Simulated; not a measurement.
# CrAgO2: parallel and opposed starts

Wanted: the moments of CrAgO2 and the energy of each order that was tried.

Main program and level: unnamed code; PBEsol with U = 3.5 eV on Cr d; plane-wave spin-polarised DFT, collinear, PAW, self-consistent single point; PAW set soft_1.

## (1) The starting structure

It takes space group R-3m (No. 166, trigonal). Conventional cell: a = 2.985 Å, b = 2.985 Å, c = 18.510 Å, α = 90.00°, β = 90.00°, γ = 120.00°. Nearest to Cr lie 6 O at 2.00 Å. Ag has 2 O at 2.07 Å nearest. Nearest to O lie 3 Cr at 2.00 Å and 1 Ag at 2.07 Å. Farther neighbours and most contacts between anions are not listed.

## (2) Run 1 (ferro +)

The density is converged from the given moments; the state reached depends on that start.

All moments start parallel, the simplest order.

File input.yaml:

```yaml
crystal:
  lattice:
    - [1.4925, 0.8616952768, 6.17]
    - [-1.4925, 0.8616952768, 6.17]
    - [0.0, -1.7233905535, 6.17]
  atoms:
    - { symbol: Cr, position: [0.5, 0.5, 0.5], spin: 3.0 }
    - { symbol: Ag, position: [0.0, 0.0, 0.0] }
    - { symbol: O, position: [0.1119, 0.1119, 0.1119] }
    - { symbol: O, position: [0.8881, 0.8881, 0.8881] }
magnetization:
  spin_polarized: true
kpoints:
  mp_grid: { grid: [10, 10, 10] }
hamiltonian:
  xc: pbesol
  hubbard:
    sites: [{ species: Cr, l: d, u_eff: 3.5 }]
    projectors: ortho-atomic
  pseudopotentials: { kind: paw, paw: { folder: soft_1 }, xc_functional: pbe }
scf:
  occupations: { method: fermi_dirac, width: 0.05 }
checkpoint:
  write: ground.run
  compress: false
  write_wavefunctions: false
  write_every: 100000
output:
  write_density: true
  write_potential: true
  elf: true
  volumetric_format: npy
```

On the command line:

```sh
dft run input.yaml --threads 4 --pin off --max-ram 8192MiB --backend cpu --events-out ev --progress --plain --runs-dir out
```

Numbers of over 12 decimals in the logs are rounded to 6 here.

The log of the run:

```text
basis.fft_grid_basis auto: the FFT boxes are laid along the combinations [[1, -1, 0], [0, 1, 0], [0, -1, 1]] of the cell's own vectors, 2.985, 6.406 and 2.985 Å long. The dense box has 20×45×20 points. Along the cell's own vectors, as sized, it would have 45×45×45, 5.06 times as many. Of the 12 symmetry operations that the crystal satisfies within crystal.symmetry.tolerance (time reversal apart; of a slab, those that [...]
Engine: dft, aarch64-unknown-linux-gnu
Pseudopotentials: kind: paw
Pseudopotential: Cr, paw, valence charge 14, recommended cutoff 420 eV (normal), soft_1/Cr.paw
Pseudopotential: Ag, paw, valence charge 19, recommended cutoff 420 eV (normal), soft_1/Ag.paw
Pseudopotential: O, paw, valence charge 6, recommended cutoff 420 eV (normal), soft_1/O.paw
Functional definition: PBEsol
  exchange = pbesol_x
  correlation = pbesol_c
Crystal: 4 atoms, lattice volume = 47.611 Å³
Basis set: ecut = 420 eV, 915 PW (Γ), FFT grids on a1−a2, a2, −a2+a3
Bands: 29, of which v1, the nominal top of the filled ones, is band 23 counted from 1 (22 counted from 0)
Symmetry: 12 space group operations
Space group: R-3m (ITA 166), of the structure as read, at distance tolerance 3.6e-5 Å
Magnetic group: BNS 166.97 (UNI 1327), of the structure as read, at distance tolerance 3.6e-5 Å
k-points: 116 of 1000
Non-local potential: Cr, projectors of the file, l = 0: 3, l = 1: 2, l = 2: 3, l = 3: 1
Non-local potential: Ag, projectors of the file, l = 0: 3, l = 1: 2, l = 2: 2, l = 3: 1
Non-local potential: O, projectors of the file, l = 0: 2, l = 1: 2, l = 2: 1
PAW form: soft (Blöchl's): semilocal exchange-correlation on the pseudo side does not see the compensation charge
PAW frozen core: Cr, regenerated for the run's functional, and the local potential with it (the file was generated under x = pbe(κ = 0.804, μ = 0.219515), c = pbe(β = 0.066725))
PAW frozen core: Ag, regenerated for the run's functional, and the local potential with it (the file was generated under x = pbe(κ = 0.804, μ = 0.219515), c = pbe(β = 0.066725))
PAW frozen core: O, regenerated for the run's functional, and the local potential with it (the file was generated under x = pbe(κ = 0.804, μ = 0.219515), c = pbe(β = 0.066725))
PAW one-centre angular grid: Cr, 590 points (default); XC on 64 Gauss nodes
PAW one-centre angular grid: Ag, 590 points (default); XC on 64 Gauss nodes
PAW one-centre angular grid: O, 110 points (default); XC on 64 Gauss nodes
Initial density: superposition of atomic densities (chi_scale 0.1, normalization cell, long waves kept (reshape's long-wave potential 0.55 eV rms))
Starting moments: Σ|m| = 3 μB on 1 of 4 sites
Initial wavefunctions: pseudopotential atomic-orbital guess
Functional: x = pbesol(κ = 0.804, μ = 0.123457), c = pbesol(β = 0.046)
SCF iter   1: F=—  HF=-11990.405218 eV  |F-HF|=—  |Δ(HF+E_count)|=         —  Δρ=5.32e-2 (↑5.32e-2 ↓3.14e-2)  dr2=2.83e0  dr2_m=3.21e-1  M=2.980 μB ∫|m|=3.363 μB  β_m=1.00  ethr=3.10e-3  ⟨swp⟩=5.2  Hψ=23273  notcnv=0
preconditioner: auto → Kerker (q_TF=auto, 2.703 Å⁻¹)  [metal: Δε(μ)=0.048 eV  Ē_g=11.252 eV  σ=0.050 eV  W_gap=0.22  n_scr=16 (ndim 8)  ℏωp=29.0 eV  f_vac=0.000  D(μ)=0.53/eV (n_scr^D=2)]
spin=Collinear: Kerker preconditioning applied to the charge; magnetization (m = ρ↑ − ρ↓) channel mixes plain (no charge-response kernel on spin).
SCF iter   2: F=—  HF=-11990.995892 eV  |F-HF|=—  |Δ(HF+E_count)|=   5.91e-1  Δρ=2.24e-2 (↑2.24e-2 ↓2.24e-2)  dr2=1.24e0  dr2_m=9.24e-3  M=3.000 μB ∫|m|=3.430 μB  β_m=1.00  ethr=3.10e-3  ⟨swp⟩=2.0  Hψ=9896  notcnv=0  defer=155
preconditioner: auto → none  [insulator: Δε(μ)=0.555 eV  Ē_g=11.216 eV  σ=0.050 eV  W_gap=0.98  n_scr=16 (ndim 8)  ℏωp=29.0 eV  f_vac=0.000  D(μ)=0.00/eV (n_scr^D=0)  ε∞_Penn≈7.7]
SCF iter   3: F=—  HF=-11991.109381 eV  |F-HF|=—  |Δ(HF+E_count)|=   1.13e-1  Δρ=1.12e-2 (↑1.12e-2 ↓6.73e-3)  dr2=1.00e-1  dr2_m=9.76e-3  M=3.000 μB ∫|m|=3.455 μB  β_m=1.00  ethr=2.76e-3  ⟨swp⟩=2.1  Hψ=9185  notcnv=0  defer=168
SCF iter   4: F=—  HF=-11991.222042 eV  |F-HF|=—  |Δ(HF+E_count)|=   1.13e-1  Δρ=6.81e-3 (↑6.81e-3 ↓4.01e-3)  dr2=4.32e-2  dr2_m=2.06e-3  M=3.000 μB ∫|m|=3.397 μB  β_m=0.30  ethr=2.23e-4  ⟨swp⟩=2.5  Hψ=14238  notcnv=0  defer=232
SCF iter   5: F=—  HF=-11991.305238 eV  |F-HF|=—  |Δ(HF+E_count)|=   8.32e-2  Δρ=3.94e-3 (↑3.94e-3 ↓1.86e-3)  dr2=7.76e-3  dr2_m=2.01e-3  M=3.000 μB ∫|m|=3.374 μB  β_m=0.30  ethr=9.59e-5  ⟨swp⟩=2.3  Hψ=10573  notcnv=0  defer=232
Mixer restart at iter 5: flushing history
spin-set hold released at iteration 5 (site moments contracting): the magnetisation degrees of freedom join the quasi-Newton model from the next iteration; the mixer history was flushed
SCF iter   6: F=—  HF=-11991.350645 eV  |F-HF|=—  |Δ(HF+E_count)|=   4.54e-2  Δρ=2.76e-3 (↑2.76e-3 ↓2.24e-3)  dr2=1.12e-3  dr2_m=2.10e-3  M=3.000 μB ∫|m|=3.351 μB  β_m=0.64  ethr=1.72e-5  ⟨swp⟩=2.0  Hψ=10553  notcnv=0  defer=232
SCF iter   7: F=—  HF=-11991.415443 eV  |F-HF|=—  |Δ(HF+E_count)|=   6.48e-2  Δρ=6.59e-3 (↑6.59e-3 ↓3.12e-3)  dr2=4.01e-2  dr2_m=2.21e-3  M=3.000 μB ∫|m|=3.271 μB  β_m=0.50  ethr=2.49e-6  ⟨swp⟩=2.9  Hψ=14278  notcnv=0  defer=232
SCF iter   8: F=—  HF=-11991.408371 eV  |F-HF|=—  |Δ(HF+E_count)|=   7.07e-3  Δρ=2.03e-3 (↑9.70e-4 ↓2.03e-3)  dr2=9.20e-4  dr2_m=9.00e-4  M=3.000 μB ∫|m|=3.262 μB  β_m=0.61  ethr=2.49e-6  ⟨swp⟩=2.2  Hψ=14807  notcnv=0  defer=250
SCF iter   9: F=—  HF=-11991.409549 eV  |F-HF|=—  |Δ(HF+E_count)|=   1.18e-3  Δρ=2.23e-3 (↑2.23e-3 ↓4.87e-4)  dr2=3.36e-3  dr2_m=6.35e-4  M=3.000 μB ∫|m|=3.244 μB  β_m=0.54  ethr=2.04e-6  ⟨swp⟩=2.0  Hψ=12557  notcnv=0  defer=250
SCF iter  10: F=—  HF=-11991.409255 eV  |F-HF|=—  |Δ(HF+E_count)|=   2.95e-4  Δρ=4.98e-4 (↑3.79e-4 ↓4.98e-4)  dr2=2.60e-4  dr2_m=2.53e-5  M=3.000 μB ∫|m|=3.232 μB  β_m=0.46  ethr=2.04e-6  ⟨swp⟩=2.0  Hψ=12481  notcnv=0  defer=250
SCF iter  11: F=—  HF=-11991.409202 eV  |F-HF|=—  |Δ(HF+E_count)|=   5.26e-5  Δρ=1.33e-4 (↑1.33e-4 ↓9.06e-5)  dr2=1.99e-6  dr2_m=4.58e-6  M=3.000 μB ∫|m|=3.228 μB  β_m=0.56  ethr=5.78e-7  ⟨swp⟩=2.1  Hψ=9629  notcnv=0  defer=250
SCF iter  12: F=—  HF=-11991.409204 eV  |F-HF|=—  |Δ(HF+E_count)|=   2.06e-6  Δρ=6.24e-5 (↑6.24e-5 ↓5.33e-5)  dr2=4.85e-7  dr2_m=1.29e-6  M=3.000 μB ∫|m|=3.228 μB  β_m=0.78  ethr=4.41e-9  ⟨swp⟩=2.1  Hψ=9834  notcnv=0  defer=250
SCF iter  13: F=-11991.409205 eV  HF=-11991.409205 eV  |F-HF|=3.26e-9  |Δ(HF+E_count)|=   9.10e-7  Δρ=8.36e-6 (↑8.36e-6 ↓5.78e-6)  dr2=7.95e-9  dr2_m=1.98e-8  M=3.000 μB ∫|m|=3.228 μB  ethr=2.22e-10  ⟨swp⟩=5.1  Hψ=22030  notcnv=0
SCF 1 converged in 13 iterations: F = -11991.409205 eV  dr2 = 7.95e-9
  greatest PAW one-centre occupation: 1.001 electrons in one spin orbital (limit 2), on the Ag atom at site 1 (counted from 0), in its partial waves of l = 0
SCF converged after 13 iterations
Magnetization: 3.0000 μB (24.0000 up, 21.0000 down)
Absolute magnetization: 3.2311 μB (∫|ρ↑−ρ↓|, with the PAW one-centre terms)
Spin contamination: 0.0378 ħ² per cell (⟨S²⟩ above its minimum at these occupations)
Per-site moments (μB) at R_I (Å): [(2.490741, 0.824765), (0.00197983, 0.854398), (-0.044400, 0.824765), (-0.044400, 0.824765)]
Free energy (F): -11991.409205 eV
Harris-Foulkes:  -11991.409205 eV  (|F-HF|=3.26e-9)
Internal energy: -11991.409205 eV  (E = F + TS)
E sigma→0 (E₀):  -11991.409205 eV
Fermi energy:    12.866124 eV
--- Per-component energies (eV) ---
  E_band       = -520.129367
  E_kinetic    = 1101.124076
  E_local      = -4413.706346  (includes V_loc(G=0)·N_el)
  E_nonlocal   = 188.653337
  E_hartree    = 1995.037814
  E_xc         = -411.828322
  E_vxc        = -525.817197  (∫ρ·V_xc dr)
  E_hubbard    = 1.892921  (on-site DFT+U / exact-exchange correction)
  E_vhub       = -3.881198  (the Hubbard potential's part of the band-sum identity)
  E_paw        = -5393.870795  (= ΣΔE_a)
  E_vpaw       = -856.577197  (= ΣTr[D̂ρ^β])
  E_aug_tail   = 0.002631  (compensation charges beyond the density's cutoff)
  E_ewald      = -5059.267837
  E_core_change = 0.553316  (= ΣΔE_core)
  E_smearing   = -0.000000  (= −TS)
  E_closure    = 0.000000  (closes the sum)
  Σ components = -11991.409205   (vs F -11991.409205, Δ=0.00e0)
--- Band table (eV; the first three rows and the last of 232) ---
  k-point 0 ↑: bands = [... 19 lower, 10.1399, 10.1399, 10.3113, 10.3113, 10.5256, 14.1286, 15.7116, 15.7116, ... 2 higher]
  k-point 1 ↑: bands = [... 19 lower, 9.5996, 9.6299, 10.5022, 10.6509, 10.7908, 14.2938, 15.4258, 15.6629, ... 2 higher]
  k-point 2 ↑: bands = [... 19 lower, 9.3329, 9.7654, 10.5972, 10.8686, 11.1299, 14.4814, 15.0920, 15.5672, ... 2 higher]
  k-point 115 ↓: bands = [... 19 lower, 10.9268, 10.9268, 15.2335, 15.8363, 15.8363, 16.4238, 17.3726, 17.3726, ... 2 higher]
Occupation matrices written to <dir>
```

Run time: 7.1 s. Hardware: 4 threads of Arm Neoverse V1, shared host; peak memory 0.54 GiB.

The column dr2 measures how far the density is from self-consistency, as an energy; F and HF (Harris–Foulkes) agree once it is small.

Site moment by atom:

```tsv
atom	site moment (μB)
Cr1	2.49
Ag2	0.00
O3	-0.04
O4	-0.04
```

The run ends ferromagnetic, with moments up to 2.49 μB.

Spin density in the ac plane of the conventional cell at fractional y = 0.333, with atoms of Cr and Ag and O within 0.2 Å of it.

Values in e/Å³, 24 rows by 14 columns, each cell a mean:
```
 0.0  0.0  0.0  0.0  0.0  0.0  0.0  0.0  0.0  0.0  0.0  0.0  0.0  0.0
 0.0  0.0  0.0  0.0  0.0  0.0  0.0  0.0  0.0  0.0  0.0  0.0  0.0  0.0
 0.0  0.0  0.0  0.0  0.0  0.0  0.0  0.1  0.2  0.2  0.2  0.1  0.1  0.0
 0.1  0.0  0.0  0.0  0.1  0.1  0.4  1.0  2.0  2.8  2.5  1.4  0.6  0.2
 0.1  0.0  0.0  0.0  0.0  0.1  0.3  0.7  1.4  2.0  1.8  1.0  0.4  0.2
 0.0  0.0  0.0  0.0  0.0  0.0  0.0  0.1  0.1  0.1  0.1  0.1  0.0  0.0
 0.0  0.0  0.0  0.0  0.0  0.0  0.0  0.0  0.0  0.0  0.0  0.0  0.0  0.0
 0.0  0.0  0.0  0.0  0.0  0.0  0.0  0.0  0.0  0.0  0.0  0.0  0.0  0.0
 0.0  0.0  0.0  0.0  0.0  0.0  0.0  0.0  0.0  0.0  0.0  0.0  0.0  0.0
 0.0  0.0  0.0  0.0  0.0  0.0  0.0  0.0  0.0  0.0  0.0  0.0  0.0  0.0
 0.0  0.0  0.0  0.0  0.0  0.0  0.0  0.0  0.0  0.0  0.0  0.0  0.0  0.0
 0.1  0.1  0.1  0.1  0.1  0.1  0.0  0.0  0.0  0.0  0.0  0.0  0.0  0.1
 0.1  0.1  0.2  0.2  0.1  0.1  0.0  0.0  0.0  0.0  0.0  0.0  0.0  0.0
 0.0  0.0  0.0  0.0  0.0  0.0  0.0  0.0  0.0  0.0  0.0  0.0  0.0  0.0
 0.0  0.0  0.0  0.0  0.0  0.0  0.0  0.0  0.0  0.0  0.0  0.0  0.0  0.0
 0.0  0.0  0.0  0.0  0.0  0.0  0.0  0.0  0.0  0.0  0.0  0.0  0.0  0.0
 0.0  0.0  0.0  0.0  0.0  0.0  0.0  0.0  0.0  0.0  0.0  0.0  0.0  0.0
 0.0  0.0  0.0  0.0  0.0  0.0  0.0  0.0  0.0  0.0  0.0  0.0  0.0  0.0
 0.0  0.0  0.0  0.0  0.0  0.0  0.0  0.0 -0.1 -0.1 -0.1  0.0  0.0  0.0
 0.1  0.2  0.2  0.2  0.1  0.1  0.0  0.0  0.0  0.0  0.0  0.0  0.0  0.0
 0.1  0.1  0.1  0.1  0.1  0.1  0.0  0.0  0.0  0.0  0.0  0.0  0.0  0.1
 0.0  0.0  0.0  0.0  0.0  0.0  0.0  0.0  0.0  0.0  0.0  0.0  0.0  0.0
 0.0  0.0  0.0  0.0  0.0  0.0  0.0  0.0  0.0  0.0  0.0  0.0  0.0  0.0
 0.0  0.0  0.0  0.0  0.0  0.0  0.0  0.0  0.0  0.0  0.0  0.0  0.0  0.0
```
Columns run along a (3.0 Å), rows up along c (18.5 Å), edges of the conventional cell, whose origin can differ from the input's. Atoms in or near the plane, at fractional coordinates: Cr at (0.67, 0.83), Ag at (0.67, 0.33), O at (0.67, 0.45), O at (0.67, 0.22).

Valence density in the ac plane of the conventional cell at fractional y = 0.333, with atoms of Cr and Ag and O within 0.2 Å of it. It is the smooth field of the valence electrons, not physical close to the nuclei.

Values in e/Å³, 24 rows by 14 columns, each cell a mean:
```
 0  1  1  1  0  0  0  0  0  0  0  0  0  0
 0  0  0  0  0  0  0  0  0  0  0  0  0  0
 0  0  0  0  0  0  0  0  0  0  0  0  0  0
 0  0  0  0  0  1  1  5 10 13 12  6  3  1
 0  0  0  0  0  0  1  3  6  9  8  4  2  1
 0  0  0  0  0  0  0  0  0  0  0  0  0  0
 0  0  0  0  0  0  0  0  0  0  0  0  0  0
 1  1  1  1  1  0  0  0  0  0  0  0  0  0
 0  1  1  1  0  0  0  0  0  0  0  0  0  0
 0  0  0  0  0  0  0  0  0  0  0  0  0  0
 0  0  1  1  0  0  0  0  0  0  0  0  0  0
 0  1  1  1  0  0  0  0  0  0  0  0  0  0
 0  0  0  0  0  0  1  1  2  3  3  2  1  1
 0  0  0  0  0  0  1  3  5  6  5  3  2  1
 0  0  0  0  0  0  0  1  1  1  1  1  0  0
 0  0  0  0  0  1  2  7 11 14 13  8  4  2
 0  0  0  0  0  1  2  5  8 10  9  6  3  1
 0  0  0  0  0  0  0  1  1  1  1  1  0  0
 0  0  0  0  0  0  1  3  5  7  6  4  2  1
 0  0  0  0  0  0  1  1  1  2  2  1  1  0
 0  1  1  1  0  0  0  0  0  0  0  0  0  0
 0  0  0  0  0  0  0  0  0  0  0  0  0  0
 0  0  0  0  0  0  0  0  0  0  0  0  0  0
 1  1  1  1  1  0  0  0  0  0  0  0  0  0
```
Columns run along a (3.0 Å), rows up along c (18.5 Å), edges of the conventional cell, whose origin can differ from the input's. Atoms in or near the plane, at fractional coordinates: Cr at (0.67, 0.83), Ag at (0.67, 0.33), O at (0.67, 0.45), O at (0.67, 0.22).

ELF in the ac plane of the conventional cell at fractional y = 0.333, with atoms of Cr and Ag and O within 0.2 Å of it. It is the smooth field of the valence electrons, not physical close to the nuclei.

Values, 24 rows by 14 columns, each cell a mean:
```
0.24 0.26 0.28 0.27 0.25 0.21 0.17 0.13 0.11 0.11 0.11 0.13 0.15 0.19
0.19 0.23 0.24 0.24 0.20 0.15 0.10 0.07 0.05 0.05 0.05 0.06 0.09 0.13
0.44 0.55 0.60 0.59 0.49 0.32 0.18 0.14 0.18 0.22 0.21 0.15 0.16 0.26
0.18 0.23 0.27 0.26 0.19 0.19 0.30 0.51 0.67 0.76 0.72 0.57 0.39 0.23
0.23 0.32 0.37 0.35 0.27 0.20 0.25 0.42 0.57 0.66 0.63 0.48 0.32 0.21
0.42 0.53 0.57 0.55 0.46 0.33 0.20 0.11 0.12 0.14 0.13 0.11 0.13 0.24
0.15 0.18 0.19 0.18 0.16 0.13 0.10 0.07 0.06 0.05 0.06 0.06 0.08 0.11
0.27 0.30 0.32 0.31 0.28 0.24 0.19 0.15 0.13 0.12 0.12 0.14 0.17 0.21
0.23 0.26 0.28 0.27 0.25 0.21 0.17 0.14 0.12 0.11 0.11 0.12 0.15 0.19
0.18 0.23 0.25 0.24 0.20 0.15 0.10 0.06 0.04 0.03 0.03 0.05 0.07 0.12
0.43 0.53 0.58 0.56 0.47 0.35 0.21 0.09 0.04 0.03 0.03 0.06 0.13 0.26
0.18 0.22 0.24 0.23 0.19 0.15 0.13 0.13 0.15 0.16 0.15 0.13 0.12 0.13
0.20 0.17 0.18 0.17 0.18 0.30 0.51 0.65 0.66 0.63 0.65 0.67 0.59 0.42
0.35 0.15 0.07 0.10 0.26 0.52 0.71 0.76 0.68 0.59 0.63 0.74 0.75 0.64
0.14 0.08 0.06 0.07 0.11 0.18 0.25 0.33 0.37 0.39 0.39 0.35 0.29 0.22
0.24 0.17 0.13 0.15 0.22 0.30 0.39 0.49 0.58 0.65 0.62 0.52 0.43 0.35
0.22 0.15 0.12 0.13 0.19 0.27 0.34 0.43 0.49 0.54 0.52 0.45 0.38 0.31
0.16 0.08 0.05 0.06 0.13 0.23 0.33 0.43 0.47 0.49 0.48 0.45 0.38 0.29
0.37 0.16 0.08 0.11 0.28 0.54 0.74 0.77 0.66 0.54 0.59 0.74 0.78 0.67
0.16 0.17 0.20 0.20 0.17 0.23 0.37 0.53 0.59 0.59 0.59 0.56 0.46 0.29
0.23 0.27 0.30 0.29 0.24 0.19 0.13 0.10 0.09 0.09 0.09 0.10 0.12 0.16
0.42 0.52 0.57 0.55 0.46 0.33 0.18 0.07 0.03 0.02 0.03 0.06 0.14 0.26
0.15 0.18 0.19 0.19 0.16 0.13 0.09 0.06 0.05 0.05 0.05 0.06 0.08 0.11
0.27 0.30 0.32 0.31 0.28 0.24 0.19 0.15 0.13 0.12 0.12 0.14 0.17 0.21
```
Columns run along a (3.0 Å), rows up along c (18.5 Å), edges of the conventional cell, whose origin can differ from the input's. Atoms in or near the plane, at fractional coordinates: Cr at (0.67, 0.83), Ag at (0.67, 0.33), O at (0.67, 0.45), O at (0.67, 0.22).

## (3) Order 2, typed as antiferro q=(0,0,1/2) +−

Wavevectors q are in fractions of the reciprocal vectors of the first cell as typed.

Opposed moments come next; the k mesh has the same density, so that energies compare.

To compare like with like, the orbital state of the lowest run so far is carried over.

This order needs a doubled cell of 8 atoms.

File input.yaml:

```yaml
crystal:
  lattice:
    - [1.4925, 0.8616952768, 6.17]
    - [-1.4925, 0.8616952768, 6.17]
    - [0.0, -3.446781107, 12.34]
  atoms:
    - { symbol: Cr, position: [0.5, 0.5, 0.25], spin: 3.0 }
    - { symbol: Cr, position: [0.5, 0.5, 0.75], spin: -3.0 }
    - { symbol: Ag, position: [0.0, 0.0, 0.0] }
    - { symbol: Ag, position: [0.0, 0.0, 0.5] }
    - { symbol: O, position: [0.1119, 0.1119, 0.05595] }
    - { symbol: O, position: [0.1119, 0.1119, 0.55595] }
    - { symbol: O, position: [0.8881, 0.8881, 0.44405] }
    - { symbol: O, position: [0.8881, 0.8881, 0.94405] }
magnetization:
  spin_polarized: true
kpoints:
  mp_grid: { grid: [10, 10, 5] }
hamiltonian:
  xc: pbesol
  hubbard:
    occupation_matrices:
      a0_more:
        matrix:
          - [0.9852, 0.0, 0.0, 0.0, 0.0]
          - [0.0, 0.5881, 0.0, 0.0, -0.3046]
          - [0.0, 0.0, 0.5881, -0.3046, 0.0]
          - [0.0, 0.0, -0.3046, 0.7532, 0.0]
          - [0.0, -0.3046, 0.0, 0.0, 0.7532]
      a0_less:
        matrix:
          - [0.0699, 0.0, 0.0, 0.0, 0.0]
          - [0.0, 0.1739, 0.0, 0.0, 0.075]
          - [0.0, 0.0, 0.1739, 0.075, 0.0]
          - [0.0, 0.0, 0.075, 0.1479, 0.0]
          - [0.0, 0.075, 0.0, 0.0, 0.1479]
    sites:
      - { site: 0, l: d, u_eff: 3.5, starting_ns: [{ spin: up, occupation_matrix: a0_more }, { spin: down, occupation_matrix: a0_less }] }
      - { site: 1, l: d, u_eff: 3.5, starting_ns: [{ spin: up, occupation_matrix: a0_less }, { spin: down, occupation_matrix: a0_more }] }
    projectors: ortho-atomic
  pseudopotentials: { kind: paw, paw: { folder: soft_1 }, xc_functional: pbe }
scf:
  occupations: { method: fermi_dirac, width: 0.05 }
  lower_state_search: "off"
checkpoint:
  write: ground.run
  compress: false
  write_wavefunctions: false
  write_every: 100000
```

The log of the run:

```text
[...]
Crystal: 8 atoms, lattice volume = 95.221 Å³
Basis set: ecut = 420 eV, 1851 PW (Γ), FFT grids on a1−a2, a2, −a1−a2+a3
Bands: 58, of which v1, the nominal top of the filled ones, is band 45 counted from 1 (44 counted from 0)
Symmetry: 4 space group operations
[...]
k-points: 141 of 500
[...]
Starting moments: Σ|m| = 6 μB on 2 of 8 sites
Starting magnetic order: antiferromagnet; a translation exchanges its spin sublattices: spin-degenerate at every k-point
[...]
SCF iter   1: F=—  HF=-23982.661318 eV  |F-HF|=—  |Δ(HF+E_count)|=         —  Δρ=4.96e-2 (↑4.96e-2 ↓4.96e-2)  dr2=7.02e0  dr2_m=8.67e-1  M=0.000 μB ∫|m|=6.019 μB  β_m=0.30  ethr=3.10e-3  ⟨swp⟩=4.6  Hψ=24480  notcnv=0  defer=233
[...]
spin=Collinear: Resta preconditioning applied to the charge; magnetization (m = ρ↑ − ρ↓) channel mixes plain (no charge-response kernel on spin).
SCF iter   2: F=—  HF=-23982.454741 eV  |F-HF|=—  |Δ(HF+E_count)|=   2.07e-1  Δρ=2.92e-2 (↑2.92e-2 ↓2.92e-2)  dr2=1.92e0  dr2_m=3.44e-1  M=0.000 μB ∫|m|=6.208 μB  β_m=1.00  ethr=3.10e-3  ⟨swp⟩=2.0  Hψ=11286  notcnv=0  defer=414
[...]
SCF iter  14: F=-23982.808387 eV  HF=-23982.808387 eV  |F-HF|=8.54e-8  |Δ(HF+E_count)|=   1.76e-8  Δρ=4.84e-6 (↑4.84e-6 ↓4.84e-6)  dr2=8.75e-8  dr2_m=2.34e-9  M=0.000 μB ∫|m|=6.308 μB  ethr=9.66e-12  ⟨swp⟩=1.0  Hψ=22417  notcnv=0
SCF 1 converged in 14 iterations: F = -23982.808387 eV  dr2 = 8.75e-8
[...]
SCF converged after 14 iterations
an eigenvalue changed by more than its tolerance at an iteration that met the thresholds in force, so the SCF went on 2 times, its first undamped step at iteration 13: the last check found none over its tolerance
Magnetization: 0.0000 μB (45.0000 up, 45.0000 down)
Absolute magnetization: 6.3313 μB (∫|ρ↑−ρ↓|, with the PAW one-centre terms)
[...]
Per-site moments (μB) at R_I (Å): [(2.458672, 0.824765), (-2.458672, 0.824765), (-5.9616828633463074e-18, 0.854398), (7.239779913163581e-18, 0.854398), (-0.016360, 0.824765), (0.016360, 0.824765), (-0.016360, 0.824765), (0.016360, 0.824765)]
Free energy (F): -23982.808387 eV
[...]
Internal energy: -23982.808387 eV  (E = F + TS)
E sigma→0 (E₀):  -23982.808387 eV
Fermi energy:    12.883046 eV
[...]
--- Specified on-site occupations, and those of the state reported ---
  electrons in the specified blocks: 8.7626 specified, 8.7597 found
  site 1 (l=d) ↓: largest change of an orbital's occupation 0.0192; electrons 3.6678 specified, 3.6487 found; spectral distance 0.0138
  site 0 (l=d) ↑: largest change of an orbital's occupation 0.0192; electrons 3.6678 specified, 3.6487 found; spectral distance 0.0138
[...]
Occupation matrices written to <dir>
```

The job ended after 21 s (4 threads; peak memory 1.3 GiB).

Site moment by atom:

```tsv
atom	site moment (μB)
Cr1	2.46
Cr2	-2.46
Ag3	0.00
Ag4	0.00
O5	-0.02
O6	0.02
O7	-0.02
O8	0.02
```

The run ends antiferromagnetic, with moments up to 2.46 μB, 1.25 meV an atom above the first run in free energy.

(Part 1 of 2 ends here.)

[Logs and program files are shortened in this print: banners, set-up blocks, solver, clock and traceback lines can be left out without a mark of their own.]

[Logs are printed without paths, hosts, clocks, repeated set-up lines and the standing remarks that a program may print on its own settings, such as how far it seeks lower states.]

[Hosts, paths, dates, database ids (printed as entryN), source tags and the programs' standing remarks are cut or masked in the printed files.]

[Where a cell is said to come from a database of computed structures, the database is the Materials Project.]
